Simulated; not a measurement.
# Monolayer Bi2Se3: surface electronic structure, part 3 of 3

Aim: the bands that angle-resolved photoemission would see on monolayer Bi2Se3, and the vacuum level. Spin–orbit coupling is left out of the bands unless a step names it.

DFT, PBE, plane-wave PAW, default files, scalar-relativistic.

So far, gap on the k-mesh (eV): step 2 (the crystal that the slab is cut from) 0.215.

## Step 4: Bands by layer (continued)

Regions along c: top from 12.2 to 18.5 Å, middle from 9.7 to 12.2 Å.

States with weight above 0.08 nearest the zero at K of the zone, within the window kept, -4.6 to 5.0 eV (levels that the program groups as degenerate share a row):

```
E (eV)  weight, total  weight, top  weight, middle
 -4.19           1.00         0.36            0.27
 -3.66           2.00         0.47            1.06
 -3.13           1.00         0.48            0.04
 -2.18           2.00         0.88            0.23
 -1.22           1.00         0.31            0.38
 -0.31           2.00         0.64            0.72
  2.42           1.00         0.44            0.12
  3.19           2.00         0.81            0.39
  4.47           1.00         0.36            0.27
  4.88           2.00         0.59            0.82
```

States with weight above 0.08 nearest the zero at Γ of the zone, within the window kept, -4.6 to 5.0 eV (levels that the program groups as degenerate share a row):

```
E (eV)  weight, total  weight, top  weight, middle
 -1.63           1.00         0.26            0.48
 -1.21           2.00         0.52            0.96
 -0.94           2.00         0.97            0.07
 -0.65           1.00         0.44            0.11
 -0.58           2.00         0.59            0.82
 -0.31           1.00         0.43            0.14
  0.97           1.00         0.31            0.38
  2.23           2.00         0.79            0.41
  2.73           1.00         0.29            0.42
  3.25           2.00         0.82            0.36
```

States with weight above 0.08 nearest the zero at M of the zone, within the window kept, -4.6 to 5.0 eV (levels that the program groups as degenerate share a row):

```
E (eV)  weight, total  weight, top  weight, middle
 -2.98           1.00         0.27            0.47
 -2.69           1.00         0.30            0.41
 -1.99           1.00         0.48            0.04
 -1.69           1.00         0.42            0.16
 -0.94           1.00         0.33            0.34
 -0.73           1.00         0.27            0.47
 -0.49           1.00         0.38            0.24
  1.79           1.00         0.41            0.18
  2.91           1.00         0.41            0.18
  2.98           1.00         0.39            0.21
```

The largest force component on a free atom is 0.097 eV/Å. The relaxation held a dispersion term that this run leaves out, so the two needn't agree; the term doesn't enter the levels.

## Step 5: Density and potential on the grid

The density, the localisation function and the potential are written on the grid, to look at the bonding.

input.yaml reads:

```yaml
crystal:
  lattice:
    - [4.1430000001, 0.0, 0.0]
    - [-2.0715, 3.5879432479, 0.0]
    - [0.0, 0.0, 21.9661842666]
  atoms:
    - { symbol: Se, position: [0.3333333333, 0.6666666667, 0.6593777332] }
    - { symbol: Bi, position: [0.0, 0.0, 0.5877358464] }
    - { symbol: Se, position: [0.6666666667, 0.3333333333, 0.5] }
    - { symbol: Bi, position: [0.3333333333, 0.6666666667, 0.4122641536] }
    - { symbol: Se, position: [0.0, 0.0, 0.3406222668] }
kpoints:
  mp_grid: { grid: [6, 6, 1] }
scf:
  occupations: { method: fermi_dirac, width: 0.02 }
  n_extra_bands: 8
hamiltonian:
  xc: pbe
  pseudopotentials: { kind: paw }
output:
  forces: true
  write_density: true
  write_potential: true
  elf: true
  volumetric_format: npy
```

Run with:

```sh
> dft run input.yaml --threads 2 --pin off --max-ram 6144MiB --backend cpu --events-out ev --progress --plain --runs-dir out
```

Wall time 6.8 s (2 threads of Arm Neoverse N1, shared host); peak memory 0.6 GiB.

This step gave:

| Item | Value |
| --- | --- |
| ionisation potential, upper face | 6.027 eV |
| ionisation potential, lower face | 6.027 eV |

Valence density in the ca plane at fractional y = 0.667, with atoms of Se and Bi within 0.2 Å of it. It is the smooth field of the valence electrons, not physical close to the nuclei.

Ten steps, logarithmic in the rise over the least value, from '0' (0 e/Å³) to '9' (30 e/Å³), each cell a mean:
```
00000000000000000001110000001111111110000000
00000000000000000001110000001111111110000000
00000000000000000001110000001111111110000000
00000000000000000000111111000000000111110000
00000000000000000000011232110000000011222100
00000000000000000000012455310000000012454210
00000000000000000000014666520000000013798410
00000000000000000000014666520000000013798420
00000000000000000000013555310000000012465310
00000000000000000000011233210000000011222100
00000000000000000000011111000000000011111000
```
Columns run along c (16.0 Å, from fractional 0.01 to 0.74 of the cell), rows up along a (4.1 Å). Atoms in or near the plane, at fractional coordinates: Se at (0.66, 0.33), Bi at (0.41, 0.33).

Electrostatic potential energy in the ca plane at fractional y = 0.667, with atoms of Se and Bi within 0.2 Å of it. With pseudopotentials it is smooth inside the atoms' cores, unlike the true potential.

Ten even steps from '0' (-38 eV) to '9' (6 eV), each cell a mean:
```
99999999999999999999889999999888887788999999
99999999999999999998889999999888887778999999
99999999999999999999889999999888887788999999
99999999999999999999998888899999988888889999
99999999999999999999987544689999999888766899
99999999999999999999974000278999999986454589
99999999999999999999861000058999999984576479
99999999999999999999861000058999999974676479
99999999999999999999873000268999999985454589
99999999999999999999987434689999999988656899
99999999999999999999998877899999988888889999
```
Columns run along c (16.0 Å, from fractional 0.01 to 0.74 of the cell; values clipped at the 3rd and 97th percentile), rows up along a (4.1 Å). Atoms in or near the plane, at fractional coordinates: Se at (0.66, 0.33), Bi at (0.41, 0.33).

ELF in the ca plane at fractional y = 0.667, with atoms of Se and Bi within 0.2 Å of it. It is the smooth field of the valence electrons, not physical close to the nuclei.

Values, 6 rows by 16 columns, each cell a mean:
```
0.00 0.00 0.00 0.00 0.01 0.17 0.59 0.67 0.31 0.16 0.62 0.49 0.31 0.26 0.17 0.07
0.00 0.00 0.00 0.00 0.01 0.14 0.54 0.63 0.31 0.18 0.57 0.45 0.28 0.28 0.31 0.17
0.00 0.00 0.00 0.00 0.00 0.03 0.18 0.30 0.36 0.38 0.24 0.18 0.16 0.56 0.76 0.68
0.00 0.00 0.00 0.00 0.00 0.00 0.03 0.19 0.29 0.32 0.21 0.03 0.17 0.66 0.46 0.82
0.00 0.00 0.00 0.00 0.00 0.01 0.04 0.20 0.32 0.35 0.20 0.05 0.16 0.66 0.60 0.81
0.00 0.00 0.00 0.00 0.00 0.06 0.29 0.40 0.34 0.32 0.32 0.26 0.18 0.47 0.71 0.57
```
Columns run along c (16.0 Å, from fractional 0.01 to 0.74 of the cell), rows up along a (4.1 Å). Atoms in or near the plane, at fractional coordinates: Se at (0.66, 0.33), Bi at (0.41, 0.33).

## Step 6: Results

```json
{"ionisation potential": "5.96 eV", "electron affinity (Kohn–Sham)": "5.06 eV"}
```

In words: The valence top of monolayer Bi2Se3 lies 5.96 eV below the vacuum and the lowest empty level 5.06 eV. The gap on the path is indirect, from a point between Γ and M to Γ. The scalar-relativistic gap is 0.69 eV wider than in the crystal as given, the usual direction, since the bands that disperse along the stacking narrow in few sheets; relaxation of the sheet may add to it. At 21.2 eV the valence spectrum has its highest listed peaks within 10.2 eV at 0.2 eV (Se 4p), 0.6 eV (Se 4p), 0.9 eV (Se 4p), 1.8 eV (Se 4p) and 2.2 eV (Se 4p). At 1486.7 eV the valence spectrum has its highest listed peaks within 13 eV at 0.2 eV (Se 4p), 0.6 eV (Se 4p), 0.9 eV (Se 4p), 1.8 eV (Se 4p) and 2.2 eV (Se 4p), and the deeper Bi 5d line at 22.5 eV is higher still (without the spin–orbit splitting that a measurement shows). The shell named is the one with most of the intensity, cross sections included, not always the one with most states there. The in-plane lattice is the parent's, not this functional's own, and band edges are sensitive to such strain. Where the k-mesh misses a band edge that the path finds, ionisation potential and affinity are moved to the path's edges (step: bands). Semilocal functionals put filled localised shells such as Bi 5d too near the top of the filled states. Spin–orbit coupling is left out, which matters for the heavy atoms here. The affinity uses the Kohn–Sham gap, which is too small, so the true affinity is lower and the true ionisation potential usually higher.

[Logs are printed without paths, hosts, clocks, repeated set-up lines and the standing remarks that a program may print on its own settings, such as how far it seeks lower states.]

[Hosts, paths, dates, database ids (printed as entryN), source tags and the programs' standing remarks are cut or masked in the printed files.]

[Maps of the electrostatic potential energy from the program leave out the sawtooth potential of an applied field or a dipole correction, so their vacuum need not be flat; work functions include it.]
